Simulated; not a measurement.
# Preparing BaTiO3 (R3m) as a host crystal

Aim: the runs on the perfect crystal BaTiO3 (R3m) that a defect calculation needs first.

Calculated with an electronic-structure code; plane-wave PAW DFT, PBEsol; relaxation of the defect-free supercell in its symmetry, in the first sound run; inputs show where later runs differ.

This is a report of a sequence of runs, with most program output left out.

### 1. The starting structure

Symmetry: R3m, No. 160, trigonal system. The conventional cell has a = 5.635 Å, b = 5.635 Å, c = 6.925 Å, α = 90.00°, β = 90.00°, γ = 120.00°. Nearest to Ba lie 12 O at 2.76 to 2.89 Å. Nearest to Ti lie 6 O at 1.88 to 2.12 Å. Nearest to O lie 2 Ti at 1.88 to 2.12 Å and 4 Ba at 2.76 to 2.89 Å. Farther neighbours and most contacts between anions are not listed.

### 2. Defect free supercell relaxed in its symmetry

This cell, the one that will hold the defects, is built from the relaxed host. Its coarser k-points can move the atoms a little, so it is relaxed from the symmetric sites, as the reference for the test of stability.

The input, pristine.symmetric/input.yaml:

```yaml
crystal:
  lattice:
    - [5.6345952377, 3.2531350443, 4.6165931971]
    - [-5.6345952377, 3.2531350443, 4.6165931971]
    - [0.0, -6.5062701875, 4.6165931275]
  atoms:
    - { symbol: Ba, position: [0.000192783, 0.000192783, 0.000192783] }
    - { symbol: Ti, position: [0.2557185588, 0.2557185588, 0.2557185588] }
    - { symbol: O, position: [0.2442632416, 0.491112675, 0.2442632416] }
    - { symbol: O, position: [0.2442632416, 0.2442632416, 0.491112675] }
    - { symbol: O, position: [0.491112675, 0.2442632416, 0.2442632416] }
    - { symbol: Ba, position: [0.000192783, 0.000192783, 0.500192783] }
    - { symbol: Ti, position: [0.2557185588, 0.2557185588, 0.7557185588] }
    - { symbol: O, position: [0.2442632416, 0.491112675, 0.7442632416] }
[... 28 atom lines left out ...]
    - { symbol: Ti, position: [0.7557185588, 0.7557185588, 0.7557185588] }
    - { symbol: O, position: [0.7442632416, 0.991112675, 0.7442632416] }
    - { symbol: O, position: [0.7442632416, 0.7442632416, 0.991112675] }
    - { symbol: O, position: [0.991112675, 0.7442632416, 0.7442632416] }
basis:
  ecutwfc: 420
  xc_grid: 2
hamiltonian:
  xc: pbesol
kpoints:
  mp_grid: { grid: [1, 1, 1] }
scf:
  occupations: { method: fermi_dirac, width: 0.01 }
  max_iter: 100
  lower_state_search: "off"
output:
  forces: true
relax:
  f_tol: 0.015
  max_steps: 60
  escape_saddle: false
checkpoint:
  write: "../pristine.symmetric.run"
  compress: false
  write_wavefunctions: false
  write_every: 100000
```

Launch:

```
$ dft run input.yaml --threads 4 --pin off --max-ram 9420MiB --backend cpu --events-out ev --progress --plain --runs-dir out
```

The job ended after 19 s (4 threads of Arm Neoverse V1, shared host; peak memory 0.63 GiB).

Relaxation path:

| step | energy less that of the first step (eV) | largest force component (eV/Å) |
| --- | --- | --- |
| 1 | 0.0000 | 2.2930 |
| 2 | -1.0380 | 1.4068 |
| 3 | 0.4544 | 2.7089 |
| 4 | -1.7124 | 0.2504 |
| 5 | -1.6688 | 0.4045 |
| 6 | -1.7577 | 0.0219 |
| 7 | -1.7577 | 0.0430 |
| 8 | -1.7580 | 0.0010 |

Relaxation steps 3, 5 were tried and not accepted.

Forces are held to the 48 operations that the run works with; a distortion that breaks them can't arise in this run.

The atoms that moved most (Å):

| atom | dx | dy | dz | length |
| --- | --- | --- | --- | --- |
| Ti2 | 0.000 | 0.000 | 0.108 | 0.108 |
| Ti12 | 0.000 | 0.000 | 0.108 | 0.108 |
| Ti22 | 0.000 | 0.000 | 0.108 | 0.108 |
| Ti7 | 0.000 | 0.000 | 0.108 | 0.108 |
| Ti37 | 0.000 | 0.000 | 0.108 | 0.108 |
| Ti17 | 0.000 | 0.000 | 0.108 | 0.108 |
| Ti27 | 0.000 | 0.000 | 0.108 | 0.108 |
| Ti32 | 0.000 | 0.000 | 0.108 | 0.108 |

The relaxed structure:

```xyz
40
Lattice="5.6346 3.2531 4.6166 -5.6346 3.2531 4.6166 0.0000 -6.5063 4.6166" Properties=species:S:1:pos:R:3 pbc="T T T"
Ba    0.0000    0.0000    0.0614
Ti    0.0000    0.0000    3.6497
O    -1.4075    0.8126    4.4670
O     0.0000   -1.6253    4.4670
O     1.4075    0.8126    4.4670
Ba    0.0000   -3.2531    2.3697
Ti    0.0000   -3.2531    5.9580
O    -1.4075   -2.4405    6.7753
O     0.0000   -4.8784    6.7753
O     1.4075   -2.4405    6.7753
Ba   -2.8173    1.6266    2.3697
Ti   -2.8173    1.6266    5.9580
O    -4.2248    2.4392    6.7753
O    -2.8173    0.0013    6.7753
O    -1.4098    2.4392    6.7753
Ba   -2.8173   -1.6266    4.6780
Ti   -2.8173   -1.6266    8.2663
O    -4.2248   -0.8139    9.0836
O    -2.8173   -3.2518    9.0836
O    -1.4098   -0.8139    9.0836
Ba    2.8173    1.6266    2.3697
Ti    2.8173    1.6266    5.9580
O     1.4098    2.4392    6.7753
O     2.8173    0.0013    6.7753
O     4.2248    2.4392    6.7753
Ba    2.8173   -1.6266    4.6780
Ti    2.8173   -1.6266    8.2663
O     1.4098   -0.8139    9.0836
O     2.8173   -3.2518    9.0836
O     4.2248   -0.8139    9.0836
Ba    0.0000    3.2531    4.6780
Ti    0.0000    3.2531    8.2663
O    -1.4075    4.0658    9.0836
O     0.0000    1.6279    9.0836
O     1.4075    4.0658    9.0836
Ba    0.0000    0.0000    6.9863
Ti    0.0000    0.0000   10.5746
O    -1.4075    0.8126   11.3919
O     0.0000   -1.6253   11.3919
O     1.4075    0.8126   11.3919
```

The relaxation ends 44 meV an atom lower, with a largest force component of 0.0010 eV/Å.

### 3. Defect free supercell relaxed from displaced atoms

This step: plane-wave PAW DFT, PBEsol; relaxation of the defect-free supercell from random displacements, a test of the host's stability.

pristine.rattled/input.yaml, as its differences from pristine.symmetric/input.yaml of step 2:

```diff
@@ -61,6 +61,6 @@
   f_tol: 0.015
-  max_steps: 60
-  escape_saddle: false
+  max_steps: 120
+  random_displacement: { amplitude: 0.06, seed: 5873 }
 checkpoint:
-  write: "../pristine.symmetric.run"
+  write: "../pristine.rattled.run"
   compress: false
```

It took 16 s on 4 threads; peak memory 0.63 GiB.

The steps of the relaxation:

| step | energy less that of the first step (eV) | largest force component (eV/Å) |
| --- | --- | --- |
| 1 | 0.0000 | 3.1674 |
| 2 | -1.2339 | 2.0434 |
| 3 | -1.7149 | 0.8813 |
| 4 | -2.4361 | 0.1691 |
| 5 | -2.4485 | 0.0630 |
| 6 | -2.4504 | 0.0046 |
| 7 | -2.4504 | 0.0046 |

The atoms that moved most (Å, from the sites as typed, ahead of the random displacement, the mean shift of all atoms taken out):

| atom | dx | dy | dz | length |
| --- | --- | --- | --- | --- |
| Ti22 | 0.000 | 0.000 | 0.108 | 0.108 |
| Ti7 | 0.000 | 0.000 | 0.108 | 0.108 |
| Ti37 | 0.000 | 0.000 | 0.108 | 0.108 |
| Ti32 | 0.000 | 0.000 | 0.108 | 0.108 |
| Ti2 | 0.000 | 0.000 | 0.108 | 0.108 |
| Ti17 | 0.000 | 0.000 | 0.108 | 0.108 |
| Ti27 | 0.000 | 0.000 | 0.108 | 0.108 |
| Ti12 | 0.000 | 0.000 | 0.108 | 0.108 |

The relaxed structure:

```xyz
40
Lattice="5.6346 3.2531 4.6166 -5.6346 3.2531 4.6166 0.0000 -6.5063 4.6166" Properties=species:S:1:pos:R:3 pbc="T T T"
Ba    0.0002   -0.0085    0.0569
Ti    0.0000   -0.0089    3.6451
O    -1.4069    0.8038    4.4628
O     0.0004   -1.6342    4.4626
O     1.4082    0.8035    4.4620
Ba    0.0004   -3.2619    2.3654
Ti   -0.0001   -3.2616    5.9535
O    -1.4081   -2.4493    6.7705
O     0.0000   -4.8869    6.7710
O     1.4071   -2.4486    6.7710
Ba   -2.8172    1.6178    2.3649
Ti   -2.8170    1.6179    5.9530
O    -4.2249    2.4300    6.7699
O    -2.8173   -0.0074    6.7705
O    -1.4099    2.4305    6.7711
Ba   -2.8172   -1.6352    4.6735
Ti   -2.8168   -1.6353    8.2616
O    -4.2244   -0.8230    9.0795
O    -2.8168   -3.2608    9.0786
O    -1.4093   -0.8230    9.0788
Ba    2.8173    1.6179    2.3652
Ti    2.8176    1.6179    5.9536
O     1.4098    2.4303    6.7702
O     2.8175   -0.0074    6.7705
O     4.2249    2.4307    6.7715
Ba    2.8176   -1.6353    4.6733
Ti    2.8174   -1.6351    8.2615
O     1.4098   -0.8225    9.0791
O     2.8175   -3.2601    9.0794
O     4.2250   -0.8223    9.0787
Ba    0.0004    3.2443    4.6735
Ti    0.0002    3.2447    8.2617
O    -1.4065    4.0578    9.0798
O    -0.0002    1.6195    9.0792
O     1.4085    4.0566    9.0782
Ba    0.0003   -0.0084    6.9818
Ti    0.0001   -0.0091   10.5700
O    -1.4078    0.8034   11.3871
O    -0.0004   -1.6344   11.3873
O     1.4072    0.8037   11.3874
```

The relaxation ends 61 meV an atom lower than the displaced start, with a largest force component of 0.0046 eV/Å.

### 4. Host on a dense mesh

This step: plane-wave PAW DFT, PBEsol; single point of the defect-free host, a test of the k-point sampling.

System of this step: BaTiO3 (R3m). The structure is trigonal, space group R3m (No. 160). Conventional cell: a = 5.635 Å, b = 5.635 Å, c = 6.925 Å, α = 90.00°, β = 90.00°, γ = 120.00°. Nearest to Ba lie 12 O at 2.76 to 2.89 Å. Nearest to Ti lie 6 O at 1.88 to 2.12 Å. Nearest to O lie 2 Ti at 1.88 to 2.12 Å and 4 Ba at 2.76 to 2.89 Å. Farther neighbours and most contacts between anions are not listed.

The input, dense/input.yaml:

```yaml
crystal:
  lattice:
    - [2.8172976188, 1.6265675222, 2.3082965986]
    - [-2.8172976188, 1.6265675222, 2.3082965986]
    - [0.0, -3.2531350937, 2.3082965637]
  atoms:
    - { symbol: Ba, position: [0.0003855659, 0.0003855659, 0.0003855659] }
    - { symbol: Ti, position: [0.5114371177, 0.5114371177, 0.5114371177] }
    - { symbol: O, position: [0.4885264832, 0.98222535, 0.4885264832] }
    - { symbol: O, position: [0.4885264832, 0.4885264832, 0.98222535] }
    - { symbol: O, position: [0.98222535, 0.4885264832, 0.4885264832] }
basis:
  ecutwfc: 420
  xc_grid: 2
hamiltonian:
  xc: pbesol
kpoints:
  mp_grid: { grid: [7, 7, 7] }
scf:
  occupations: { method: fermi_dirac, width: 0.01 }
  max_iter: 100
  lower_state_search: "off"
checkpoint:
  write: "../dense.run"
  compress: false
  write_wavefunctions: false
  write_every: 100000
```

Wall time 2 s (4 threads); peak memory 0.4 GiB; 7.2 s of CPU time.

### 5. Defect free supercell at the zone centre

The supercell is run at the zone centre, to see how far that sampling misses the dense mesh.

System of this step: BaTiO3 (R3m). Symmetry: R3m, No. 160, trigonal system. Conventional cell: a = 5.635 Å, b = 5.635 Å, c = 6.925 Å, α = 90.00°, β = 90.00°, γ = 120.00°. Nearest to Ba lie 12 O at 2.76 to 2.89 Å. Nearest to Ti lie 6 O at 1.88 to 2.12 Å. Nearest to O lie 2 Ti at 1.88 to 2.12 Å and 4 Ba at 2.76 to 2.89 Å. Farther neighbours and most contacts between anions are not listed.

pristine.sampling_gamma/input.yaml, as its differences from pristine.rattled/input.yaml of step 3:

```diff
@@ -57,10 +57,4 @@
   lower_state_search: "off"
-output:
-  forces: true
-relax:
-  f_tol: 0.015
-  max_steps: 120
-  random_displacement: { amplitude: 0.06, seed: 5873 }
 checkpoint:
-  write: "../pristine.rattled.run"
+  write: "../pristine.sampling_gamma.run"
   compress: false
```

Wall time 2.3 s (4 threads); peak memory 0.63 GiB.

### 6. Defect free supercell at the quarter point

The supercell is run at one point off the zone centre, to see how far that sampling misses the dense mesh.

pristine.sampling_quarter/input.yaml, as its differences from pristine.sampling_gamma/input.yaml of step 5:

```diff
@@ -52,3 +52,3 @@
 kpoints:
-  mp_grid: { grid: [1, 1, 1] }
+  mp_grid: { grid: [1, 1, 1], shift: [0.25, 0.25, 0.25] }
 scf:
@@ -58,3 +58,3 @@
 checkpoint:
-  write: "../pristine.sampling_gamma.run"
+  write: "../pristine.sampling_quarter.run"
   compress: false
```

The job ended after 3.9 s (4 threads; peak memory 0.82 GiB; 14 s of CPU time).

### 7. What came out

* supercell relaxed in its symmetry less the displaced and relaxed one: 0.000 eV
* energy an atom at the zone centre alone less that on the dense mesh: 0.099 eV
* energy an atom at one point at (¼, ¼, ¼) less that on the dense mesh: -0.004 eV

In words: Step 2: From the first step to the last the energy fell by 1.758 eV, and the largest move was 0.11 Å (Ti2 and 7 other atoms alike). Step 3: The energy fell by 2.450 eV from the randomly displaced start; against the sites as typed, Ti22 ends farthest off, by 0.11 Å, once the mean shift is taken out. The displaced cell ends within 0.01 eV of the symmetric one relaxed in its symmetry, so no lower structure shows in this supercell. All at zero temperature.

[Logs are printed without paths, hosts, clocks, repeated set-up lines and the standing remarks that a program may print on its own settings, such as how far it seeks lower states.]

[Hosts, paths, dates, database ids (printed as entryN), source tags and the programs' standing remarks are cut or masked in the printed files.]

[Runs of the host that timed out are not shown.]

[For some hosts the program warned that the k-mesh of the response run may be too coarse for force constants and the static dielectric constant; such warnings are not always shown.]
